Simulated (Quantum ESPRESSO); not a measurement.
# NaTiO2: magnetocrystalline anisotropy, part 2 of 2

Which axis do the moments of NaTiO2 prefer, and by how much?

Quantum ESPRESSO 7.5; PBE; plane waves with PseudoDojo 0.4.1 SR PBE standard potentials, then spin–orbit coupling on the fully relativistic files of the same set.

So far: Starting point; Collinear run on scalar-relativistic files; One pass along [001] on 10×10×10; One pass along [100] on 10×10×10; One pass along (0.87 0.50 0.00) on 10×10×10; The smearing term.

### 7. Spin–orbit coupling, moments along [001]

Level of this step: PBE; plane waves with PseudoDojo 0.4 FR PBE standard potentials, spin-orbit coupling (Quantum ESPRESSO).

Fully relativistic PseudoDojo files and two-component spinors; the moments start along the axis and are free to turn.

File pw.in:

```
&CONTROL
  calculation = 'scf'
  prefix = 'pwscf'
  outdir = './tmp'
  pseudo_dir = './pseudo_fr'
  disk_io = 'nowf'
/
&SYSTEM
  ibrav = 0
  nat = 4
  ntyp = 3
  ecutwfc = 66
  nbnd = 50
  occupations = 'smearing'
  smearing = 'fd'
  degauss = 0.00734986
  noncolin = .true.
  lspinorb = .true.
  starting_magnetization(1) = 0
  starting_magnetization(2) = 0.0833
  angle1(2) = 0
  angle2(2) = -0
  starting_magnetization(3) = 0
/
&ELECTRONS
  conv_thr = 8d-11
  electron_maxstep = 150
  mixing_beta = 0.3
/
ATOMIC_SPECIES
Na     22.9898 Na.upf
Ti     47.8670 Ti.upf
O      15.9990 O.upf
CELL_PARAMETERS bohr
   2.8470452222    1.6437423254   10.2027173101
  -2.8470452222    1.6437423254   10.2027173101
   0.0000000000   -3.2874846510   10.2027173101
ATOMIC_POSITIONS crystal
Na      0.0000000000    0.0000000000    0.0000000000
Ti      0.5000000000    0.5000000000    0.5000000000
O       0.7638036100    0.7638036100    0.7638036100
O       0.2361963900    0.2361963900    0.2361963900
K_POINTS automatic
8 8 8 0 0 0
HUBBARD {ortho-atomic}
U Ti-3d 0.0001
```

Started as:

```console
$ OMP_NUM_THREADS=1 mpirun -n 4 pw.x -nk 4 -in pw.in > pw.out
```

Log:

```text
[banner, memory and clock lines left out]
Program PWSCF v.7.5 starts

     Fixed quantization axis for GGA:     0.000000   -0.000000    1.000000
     Message from routine setup:
     using ibrav=0 with symmetry is DISCOURAGED, use correct ibrav instead

     bravais-lattice index     =            0
     lattice parameter (alat)  =      10.7193  a.u.
     unit-cell volume          =     286.4806 (a.u.)^3
     number of atoms/cell      =            4
     number of atomic types    =            3
     number of electrons       =        33.00
     number of Kohn-Sham states=           50
     kinetic-energy cutoff     =      66.0000  Ry
     charge density cutoff     =     264.0000  Ry
     scf convergence threshold =      8.0E-11
     mixing beta               =       0.3000
     number of iterations used =            8  plain     mixing
     Exchange-correlation= PBE
                           (   1   4   3   4   0   0   0)
     Noncollinear calculation with spin-orbit

     Hubbard projectors: ortho-atomic
     Hubbard parameters of DFT+U (Dudarev formulation) in eV:
     U(Ti-3d) =  0.0001

     Internal variables: lda_plus_u =T, lda_plus_u_kind = 0

     Internal variables: orbital_resolved =F, hub_pot_fix =F, apply_U = F

     [... lines left out ...]
     PseudoPot. # 1 for Na read from file:
     Na.upf
     Pseudo is Norm-conserving, Zval =  9.0

     PseudoPot. # 2 for Ti read from file:
     Ti.upf
     Pseudo is Norm-conserving + core correction, Zval = 12.0

     PseudoPot. # 3 for O  read from file:
     O.upf
     Pseudo is Norm-conserving + core correction, Zval =  6.0

     atomic species   valence    mass     pseudopotential
     Na                9.00    22.98980     Na( 1.00)
     Ti               12.00    47.86700     Ti( 1.00)
     O                 6.00    15.99900     O ( 1.00)

     12 Sym. Ops., with inversion, found

   Cartesian axes

     site n.     atom                  positions (alat units)
         1        Na     tau(   1) = (   0.0000000   0.0000000   0.0000000  )
         2        Ti     tau(   2) = (   0.0000000  -0.0000000   1.4277147  )
         3        O      tau(   3) = (   0.0000000  -0.0000000   2.1809873  )
         4        O      tau(   4) = (  -0.0000000  -0.0000000   0.6744421  )

     number of k points=    65  Fermi-Dirac smearing, width (Ry)=  0.0073

     Dense  grid:    20765 G-vectors     FFT dimensions: (  60,  60,  60)

     Check: negative core charge=   -0.000014
     Generating pointlists ...
     new r_m :   0.1706 (alat units)  1.8284 (a.u.) for type    1
     new r_m :   0.1507 (alat units)  1.6154 (a.u.) for type    2
     new r_m :   0.1507 (alat units)  1.6154 (a.u.) for type    3

     Initial potential from superposition of free atoms

     starting charge      32.9921, renormalised to      33.0000

     STARTING HUBBARD OCCUPATIONS:

     ================= HUBBARD OCCUPATIONS ================
     ------------------------ ATOM    2 ------------------------
     Tr[ns(  2)] (up, down, total) =   2.00000  0.00000  2.00000
     [... lines left out ...]
     Atomic magnetic moment mx, my, mz =     0.000000    0.000000    2.000000

     Number of occupied Hubbard levels =    2.0000

     atom number    1 relative position :    0.0000   0.0000   0.0000
     charge :     8.144294  (integrated on a sphere of radius 0.171)
     magnetization :          0.000000    0.000000    0.006163
     magnetization/charge:    0.000000    0.000000    0.000757
     polar coord.: r, theta, phi [deg] :     0.006163    0.000000  360.000000

     atom number    2 relative position :    0.0000  -0.0000   1.4277
     charge :     9.118048  (integrated on a sphere of radius 0.151)
     magnetization :          0.000000    0.000000    0.747613
     magnetization/charge:    0.000000    0.000000    0.081993
     polar coord.: r, theta, phi [deg] :     0.747613    0.000000  360.000000

     atom number    3 relative position :    0.0000  -0.0000   2.1810
     charge :     5.321703  (integrated on a sphere of radius 0.151)
     magnetization :          0.000000    0.000000    0.022247
     magnetization/charge:    0.000000    0.000000    0.004180
     polar coord.: r, theta, phi [deg] :     0.022247    0.000000  360.000000

     atom number    4 relative position :   -0.0000  -0.0000   0.6744
     charge :     5.321703  (integrated on a sphere of radius 0.151)
     magnetization :          0.000000    0.000000    0.022247
     magnetization/charge:    0.000000    0.000000    0.004180
     polar coord.: r, theta, phi [deg] :     0.022247    0.000000  360.000000

     Atomic wfc used for Hubbard projectors are orthogonalized

     Starting wfcs are   46 randomized atomic wfcs +    4 random wfcs

     Self-consistent Calculation

     iteration #  1     ecut=    66.00 Ry     beta= 0.30
     Davidson diagonalization with overlap
     ethr =  1.00E-02,  avg # of iterations =  5.0

     ================= HUBBARD OCCUPATIONS ================
     ------------------------ ATOM    2 ------------------------
     Tr[ns(  2)] (up, down, total) =   1.20706  0.69233  1.89939
     [... lines left out ...]
     Atomic magnetic moment mx, my, mz =     0.000000   -0.000000    0.514733

     Number of occupied Hubbard levels =    1.8994

     total energy              =    -276.46793459 Ry
     estimated scf accuracy    <       1.03535243 Ry

     total magnetization       =    -0.00    -0.00     0.53 Bohr mag/cell
     absolute magnetization    =     0.54 Bohr mag/cell

     [... further iterations left out ...]

     iteration # 18     ecut=    66.00 Ry     beta= 0.30
     Davidson diagonalization with overlap
     ethr =  4.38E-13,  avg # of iterations =  3.0

     atom number    1 relative position :    0.0000   0.0000   0.0000
     charge :     8.001578  (integrated on a sphere of radius 0.171)
     magnetization :          0.000000   -0.000000    0.000835
     magnetization/charge:    0.000000   -0.000000    0.000104
     polar coord.: r, theta, phi [deg] :     0.000835    0.000000  360.000000

     atom number    2 relative position :    0.0000  -0.0000   1.4277
     charge :     8.922241  (integrated on a sphere of radius 0.151)
     magnetization :          0.000000   -0.000000    0.462296
     magnetization/charge:    0.000000   -0.000000    0.051814
     polar coord.: r, theta, phi [deg] :     0.462296    0.000000  360.000000

     atom number    3 relative position :    0.0000  -0.0000   2.1810
     charge :     5.701340  (integrated on a sphere of radius 0.151)
     magnetization :          0.000000   -0.000000    0.009792
     magnetization/charge:    0.000000   -0.000000    0.001717
     polar coord.: r, theta, phi [deg] :     0.009792    0.000000  360.000000

     atom number    4 relative position :   -0.0000  -0.0000   0.6744
     charge :     5.701340  (integrated on a sphere of radius 0.151)
     magnetization :          0.000000   -0.000000    0.009792
     magnetization/charge:    0.000000   -0.000000    0.001717
     polar coord.: r, theta, phi [deg] :     0.009792    0.000000  360.000000

     End of self-consistent calculation

     ================= HUBBARD OCCUPATIONS ================
     ------------------------ ATOM    2 ------------------------
     Tr[ns(  2)] (up, down, total) =   1.59925  0.93449  2.53374
     [... lines left out ...]
     Atomic magnetic moment mx, my, mz =     0.000000   -0.000000    0.664761

     Number of occupied Hubbard levels =    2.5337
     [... lines left out ...]
     the Fermi energy is    11.7920 ev

!    total energy              =    -276.65648638 Ry
     estimated scf accuracy    <          5.9E-11 Ry
     smearing contrib. (-TS)   =      -0.00454032 Ry
     internal energy E=F+TS    =    -276.65194606 Ry

     The total energy is F=E-TS. E is the sum of the following terms:
     one-electron contribution =    -107.10028926 Ry
     hartree contribution      =      69.44583288 Ry
     xc contribution           =     -48.19421207 Ry
     ewald contribution        =    -190.80328429 Ry
     Hubbard energy            =       0.00000668 Ry

     total magnetization       =     0.00    -0.00     0.70 Bohr mag/cell
     absolute magnetization    =     0.72 Bohr mag/cell

     convergence has been achieved in  18 iterations
```

It took 5.7 min on 4 MPI ranks of Intel Xeon 6975P-C (Granite Rapids), shared host; peak memory 0.98 GiB.

Spin moment in the atom's sphere by atom:

```tsv
atom	x (μB)	y (μB)	z (μB)	size
Na1	0.000	0.000	0.001	0.001
Ti2	0.000	0.000	0.462	0.462
O3	0.000	0.000	0.010	0.010
O4	0.000	0.000	0.010	0.010
```

This step gave:

| Item | Value |
| --- | --- |
| smearing term TS | 0.06177 eV |
| magnetization | 0, 0, 0.7 μB |
| absolute magnetization | 0.716 μB |
| final state | ferromagnetic |

Orbital moments, from the spinor occupation matrices of the projected shells that the run saves (a U of 0.0001 eV is typed only to have them written):

```tsv
atom	spin moment along the axis, in the sphere (μB)	orbital moment along the axis, projected shell (μB)
Ti2	0.462	-0.009
```

### 8. Spin–orbit coupling, moments along [100]

Changes to pw.in since step 7:

```diff
@@ -20,4 +20,4 @@
   starting_magnetization(2) = 0.0833
-  angle1(2) = 0
-  angle2(2) = -0
+  angle1(2) = 90
+  angle2(2) = 0
   starting_magnetization(3) = 0
```

Log:

```text
     [... lines left out ...]
Program PWSCF v.7.5 starts
     [... lines left out ...]
     number of atoms/cell      =            4
     [... lines left out ...]
     number of electrons       =        33.00
     number of Kohn-Sham states=           50
     kinetic-energy cutoff     =      66.0000  Ry
     charge density cutoff     =     264.0000  Ry
     scf convergence threshold =      8.0E-11
     [... lines left out ...]
     Noncollinear calculation with spin-orbit
     [... lines left out ...]
      4 Sym. Ops., with inversion, found
     [... lines left out ...]
     number of k points=   150  Fermi-Dirac smearing, width (Ry)=  0.0073
     [... lines left out ...]
     iteration # 18     ecut=    66.00 Ry     beta= 0.30
     [... lines left out ...]
     atom number    1 relative position :    0.0000   0.0000   0.0000
     [... lines left out ...]
     magnetization :          0.000836    0.000000   -0.000000
     [... lines left out ...]
     atom number    2 relative position :    0.0000  -0.0000   1.4277
     [... lines left out ...]
     magnetization :          0.462506   -0.000000   -0.000000
     [... lines left out ...]
     atom number    3 relative position :    0.0000  -0.0000   2.1810
     [... lines left out ...]
     magnetization :          0.009791    0.000000   -0.000000
     [... lines left out ...]
     atom number    4 relative position :   -0.0000  -0.0000   0.6744
     [... lines left out ...]
     magnetization :          0.009791   -0.000000   -0.000000
     [... lines left out ...]
     Tr[ns(  2)] (up, down, total) =   1.26687  1.26687  2.53374
     [... lines left out ...]
     the Fermi energy is    11.7920 ev
!    total energy              =    -276.65648715 Ry
     estimated scf accuracy    <          5.6E-11 Ry
     smearing contrib. (-TS)   =      -0.00453968 Ry
     [... lines left out ...]
     total magnetization       =     0.70     0.00     0.00 Bohr mag/cell
     absolute magnetization    =     0.72 Bohr mag/cell
     convergence has been achieved in  18 iterations
```

It took 13 min on 4 MPI ranks; peak memory 1.4 GiB.

Spin moment in the atom's sphere by atom:

```tsv
atom	x (μB)	y (μB)	z (μB)	size
Na1	0.001	0.000	0.000	0.001
Ti2	0.463	0.000	0.000	0.463
O3	0.010	0.000	0.000	0.010
O4	0.010	0.000	0.000	0.010
```

Numbers from this step:

- smearing term TS: 0.06177 eV
- magnetization: 0.701, 0, 0 μB
- absolute magnetization: 0.716 μB
- final state: ferromagnetic

Orbital moments, from the spinor occupation matrices of the projected shells that the run saves:

```tsv
atom	spin moment along the axis, in the sphere (μB)	orbital moment along the axis, projected shell (μB)
Ti2	0.463	-0.013
```

### 9. Spin–orbit coupling, moments along (0.87 0.50 0.00)

Changes to pw.in since step 8:

```diff
@@ -21,3 +21,3 @@
   angle1(2) = 90
-  angle2(2) = 0
+  angle2(2) = 30.001
   starting_magnetization(3) = 0
```

Log:

```text
     [... lines left out ...]
Program PWSCF v.7.5 starts
     [... lines left out ...]
     number of atoms/cell      =            4
     [... lines left out ...]
     number of electrons       =        33.00
     number of Kohn-Sham states=           50
     kinetic-energy cutoff     =      66.0000  Ry
     charge density cutoff     =     264.0000  Ry
     scf convergence threshold =      8.0E-11
     [... lines left out ...]
     Noncollinear calculation with spin-orbit
     [... lines left out ...]
      2 Sym. Ops., with inversion, found
     [... lines left out ...]
     number of k points=   260  Fermi-Dirac smearing, width (Ry)=  0.0073
     [... lines left out ...]
     iteration # 18     ecut=    66.00 Ry     beta= 0.30
     [... lines left out ...]
     atom number    1 relative position :    0.0000   0.0000   0.0000
     [... lines left out ...]
     magnetization :          0.000724    0.000417   -0.000000
     [... lines left out ...]
     atom number    2 relative position :    0.0000  -0.0000   1.4277
     [... lines left out ...]
     magnetization :          0.400536    0.231259    0.000001
     [... lines left out ...]
     atom number    3 relative position :    0.0000  -0.0000   2.1810
     [... lines left out ...]
     magnetization :          0.008478    0.004895    0.000001
     [... lines left out ...]
     atom number    4 relative position :   -0.0000  -0.0000   0.6744
     [... lines left out ...]
     magnetization :          0.008478    0.004895    0.000001
     [... lines left out ...]
     Tr[ns(  2)] (up, down, total) =   1.26687  1.26687  2.53374
     [... lines left out ...]
     the Fermi energy is    11.7920 ev
!    total energy              =    -276.65648715 Ry
     estimated scf accuracy    <          7.6E-11 Ry
     smearing contrib. (-TS)   =      -0.00453969 Ry
     [... lines left out ...]
     total magnetization       =     0.61     0.35     0.00 Bohr mag/cell
     absolute magnetization    =     0.72 Bohr mag/cell
     convergence has been achieved in  18 iterations
```

Wall time 23 min (4 MPI ranks); peak memory 2.1 GiB.

Spin moment in the atom's sphere by atom:

```tsv
atom	x (μB)	y (μB)	z (μB)	size
Na1	0.001	0.000	0.000	0.001
Ti2	0.401	0.231	0.000	0.462
O3	0.009	0.005	0.000	0.010
O4	0.009	0.005	0.000	0.010
```

Numbers from this step:

- smearing term TS: 0.06177 eV
- magnetization: 0.607, 0.35, 0 μB
- absolute magnetization: 0.716 μB
- final state: ferromagnetic

Orbital moments, from the spinor occupation matrices of the projected shells that the run saves:

```tsv
atom	spin moment along the axis, in the sphere (μB)	orbital moment along the axis, projected shell (μB)
Ti2	0.462	-0.013
```

### 10. The axes together

A pass yields neither state nor moment: for the force theorem these columns are the collinear run's. Anisotropy, by row:

```tsv
way	mesh	axis	state	energy less the first axis' (meV a primitive cell)	largest spin moment (μB)	CPU time (s)
force theorem	10x10x10	[001]	ferromagnetic	0	0.4631	912.9
force theorem	10x10x10	[100]	ferromagnetic	-0.01083	0.4631	2360
force theorem	10x10x10	(0.87 0.50 0.00)	ferromagnetic	-0.01083	0.4631	2343
self-consistent	8x8x8	[001]	ferromagnetic	0	0.4623	1365
self-consistent	8x8x8	[100]	ferromagnetic	-0.01049	0.4625	3189
self-consistent	8x8x8	(0.87 0.50 0.00)	ferromagnetic	-0.01049	0.4625	5436
```

### 11. Results

```
state                                            : ferromagnetic
largest spin moment                              : 0.463 μB
easy axis of those tried, on this mesh           : not resolved
energy along [100] less [001] (self-consistent)  : -0.0105 meV a primitive cell, -0.040 MJ/m³
orbital moment of Ti2 along its spin, axis [001] : -0.00878 μB
```

In words: On 10×10×10, leaving out the smearing term would shift a difference by 0.0020 meV, against 0.011 meV for the largest. The orbital moment of the largest spin is almost quenched. Differences this small usually change with the mesh, so the easy axis is taken as not resolved. One mesh cannot show that the size is converged, and with itinerant moments even the sign can change with the mesh. Self-consistent runs on 8×8×8 give -0.010 meV in 2.8 h of CPU time; the passes of the force theorem on 10×10×10 give -0.011 meV in 1.6 h. Shape anisotropy is not included. The moments were started parallel in the primitive cell; if the crystal orders otherwise, its anisotropy is another. Energies are free energies at an electronic temperature of 1160 K, which lowers moments and differences where the moments are itinerant. No Hubbard term acts here. In such compounds local and semilocal functionals without one often delocalise the d electrons, and can shrink or lose moments and miss the size, sign and order of the couplings. The cutoff lies under the 88 Ry that these files are usually run at. The smearing term is large for its width, so states at the Fermi level are partly filled: at this level the cell is a metal or has a gap of a few widths at most.

[Logs and program files are shortened in this print: banners, set-up blocks, solver, clock and traceback lines can be left out without a mark of their own.]

[Logs are printed without paths, hosts, clocks, repeated set-up lines and the standing remarks that a program may print on its own settings, such as how far it seeks lower states.]

[Hosts, paths, dates, database ids (printed as entryN), source tags and the programs' standing remarks are cut or masked in the printed files.]

[Where a cell is said to come from a database of computed structures, the database is the Materials Project.]
